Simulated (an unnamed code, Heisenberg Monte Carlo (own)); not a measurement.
**From J_ij to an ordering temperature, by hand: NaVF3**

The couplings of NaVF3 come from one DFT run. What ordering temperature do they give in mean field, and can the program's values be reproduced by hand?

Calculated with the unnamed code; PBEsol with U = 2.56 eV on V d; plane-wave spin-polarised DFT, collinear, default PAW files, exchange couplings from one run's states.

In doubt: couplings from runs with rigid moments are approximate, which bears on exchange couplings and what follows from them.

**1. The starting structure**

The structure is cubic, space group Pm-3m (No. 221). The conventional cell has a = 4.168 Å, b = 4.168 Å, c = 4.168 Å, α = 90.00°, β = 90.00°, γ = 90.00°. Nearest to Na lie 12 F at 2.95 Å. Nearest to V lie 6 F at 2.08 Å. Nearest to F lie 2 V at 2.08 Å. Farther neighbours and most contacts between anions are not listed.

**2. What the run gave**

Contents of input.yaml:

```yaml
crystal:
  lattice:
    - [8.335674, 0.0, 0.0]
    - [4.167837, 4.167837, 0.0]
    - [4.167837, 0.0, 4.167837]
  atoms:
    - { symbol: Na, position: [0.0, 0.0, 0.0] }
    - { symbol: Na, position: [0.5, 0.0, 0.0] }
    - { symbol: V, position: [0.75, 0.5, 0.5], spin: 2.2 }
    - { symbol: V, position: [0.25, 0.5, 0.5], spin: -2.2 }
    - { symbol: F, position: [0.5, 0.5, 0.5] }
    - { symbol: F, position: [0.0, 0.5, 0.5] }
    - { symbol: F, position: [0.0, 0.0, 0.5] }
    - { symbol: F, position: [0.5, 0.0, 0.5] }
    - { symbol: F, position: [0.0, 0.5, 0.0] }
    - { symbol: F, position: [0.5, 0.5, 0.0] }
magnetization:
  spin_polarized: true
kpoints:
  mp_grid: { grid: [4, 8, 8] }
  band_path:
    path:
      - [0.0, 0.0, 0.0]
      - [0.0, 0.5, 0.0]
      - [0.25, 0.625, 0.25]
      - [0.75, 0.75, 0.375]
      - [0.0, 0.0, 0.0]
      - [0.5, 0.5, 0.5]
      - [0.5, 0.75, 0.25]
    npoints: 11
hamiltonian:
  xc: pbesol
  hubbard:
    sites: [{ species: V, l: d, u_eff: 2.56, starting_ns: occupation_matrices }]
    projectors: ortho-atomic
scf:
  occupations: { method: fermi_dirac, width: 0.1 }
  lower_state_search: "off"
output:
  write_bands: true
  eigenstates:
    nscf_kmesh: { grid: [4, 8, 8] }
    top_band: c64
    exchange_couplings: { magnetic: [{ species: V }] }
checkpoint:
  read: ground.run
```

Started as:

```
dft run input.yaml --threads 4 --pin off --max-ram 8192MiB --backend cpu --events-out ev --progress --plain --runs-dir out
```

Numbers of over 12 decimals in the logs are rounded to 6 here.

Output:

```text
[...]
k-point 0 ↑: bands = [... 39 lower, 1.3598, 5.4377, 5.4377, 5.4377, 6.8388, 9.2260, 9.2260, 10.6537, ... 9 higher]
  k-point 1 ↑: bands = [... 39 lower, 1.3583, 5.4383, 5.4675, 5.4675, 7.0655, 9.2295, 9.3424, 10.5698, ... 9 higher]
  k-point 2 ↑: bands = [... 39 lower, 1.3556, 5.4409, 5.5309, 5.5309, 7.6639, 9.2377, 9.5158, 10.4768, ... 9 higher]
  k-point 18 ↓: bands = [... 39 lower, 1.0990, 5.5037, 5.5520, 5.5520, 8.9865, 9.0461, 9.6300, 9.6300, ... 9 higher]
Occupation matrices written to <dir>
[key lines of the parts left out:]
SCF converged after 11 iterations
Magnetization: -0.0000 μB (43.0000 up, 43.0000 down)
Free energy (F): -13531.148531 eV
Fermi energy:    6.493013 eV
```

It took 3 min on 4 threads of Arm Neoverse V2, shared host; peak memory 1.8 GiB; 12 min of CPU time.

This run about the antiferromagnetic state, at constrained moments, gave the couplings below. The convention is E = −Σ J_ij e_i·e_j over ordered pairs of unit vectors, so every pair counts twice and J > 0 favours parallel moments. The V atoms that carry the moments see the same couplings, so one of them stands for all; s is +1 for neighbours whose moment is parallel in this state and −1 for opposed ones.

| distance (Å) | neighbours z | s | J (meV) |
| --- | --- | --- | --- |
| 4.17 | 6 | -1 | -2.96 |
| 5.89 | 12 | +1 | 0.00866 |

Shells beyond 5.89 Å are left out: from this cut on the running sum stays, over the next shells, within 2.5 % of the sum out to 10.2 Å, so closeness to the program's value is partly built in; the exercise shows the formula.

**3. Mean-field temperature**

In mean field each spin sees h = 2 J₀ m along its own direction, with J₀ = Σ z s J (the 2 comes from counting each pair twice). For classical unit spins m = coth x − 1/x with x = h/k_BT, which is x/3 for small x, so order sets in at k_BT = 2 J₀/3.

| distance (Å) | z × s × J | term (meV) | running J₀ (meV) | 2 J₀/3k_B (K) |
| --- | --- | --- | --- | --- |
| 4.17 | 6 × (-1) × (-2.96) | 17.8 | 17.8 | 137 |
| 5.89 | 12 × (+1) × (0.00866) | 0.104 | 17.9 | 138 |

With k_B = 0.08617 meV/K: T = 2 × 17.86 / (3 × 0.08617) = 138 K. The program, summing all shells, gives 138 K.

**4. Energies of other orders**

The energy of a collinear order is −Σ z s J a spin, with the signs s of that order. Summed by program over every pair out to 10.2 Å, against the free energies of self-consistent runs at a smearing of 0.1 eV (meV a magnetic atom, above «antiferro q=(1/2,1/2,1/2) +−»; q in fractions of the reciprocal vectors of the smallest cell):

| typed order | from the couplings | self-consistent | largest moment (μB) |
| --- | --- | --- | --- |
| antiferro q=(0,1/2,1/2) +− | 11.9 | 11.5 | 2.24 |
| antiferro q=(0,0,1/2) +− | 23.8 | 23.1 | 2.24 |
| ferro + | 35.5 | 34.3 | 2.24 |

**5. Outcome**

```json
{"J₀ from the table": "17.9 meV", "mean-field temperature by hand": "138 K", "mean-field temperature of the program": "138 K"}
```

**Reading.** The table gives J₀ = 17.9 meV and a mean-field temperature of 138 K, 0.16 % from the program's value. Summed by distance, the neighbours at 4.17 Å support the order most, with 17.8 meV. The couplings miss the energies of the other orders by up to 4 %; leaving out the last 1 Å of pairs moves the sums by up to 0.0120 meV. Fluctuations lower the estimate: 91.2 K by Tyablikov, 94.5 K by Monte Carlo (own code), smoothed heat-capacity peak and 103 K by its susceptibility peak, against 138 K in mean field.

To bear in mind: In sibling runs with other settings (the kind of rotation and strain; 7 of 7 at rigid moments) the mean-field temperature, where this order stays the lowest by its couplings, runs from 118 to 164 K. This exercise is set only for crystals whose listed pairs give the program's mean-field value within 4 %, so that agreement is no test of the method. Temperatures are for classical spins of fixed length. The cell is a computed entry of a database, at its computed volume; whether it is the phase that this substance takes at low temperature was not checked, so the results belong to this structure alone. The program's own search for lower states was off in the run that this rests on.

[Logs and program files are shortened in this print: banners, set-up blocks, solver, clock and traceback lines can be left out without a mark of their own.]

[Logs are printed without paths, hosts, clocks, repeated set-up lines and the standing remarks that a program may print on its own settings, such as how far it seeks lower states.]

[Hosts, paths, dates, database ids (printed as entryN), source tags and the programs' standing remarks are cut or masked in the printed files.]

[Where a cell is said to come from a database of computed structures, the database is the Materials Project.]
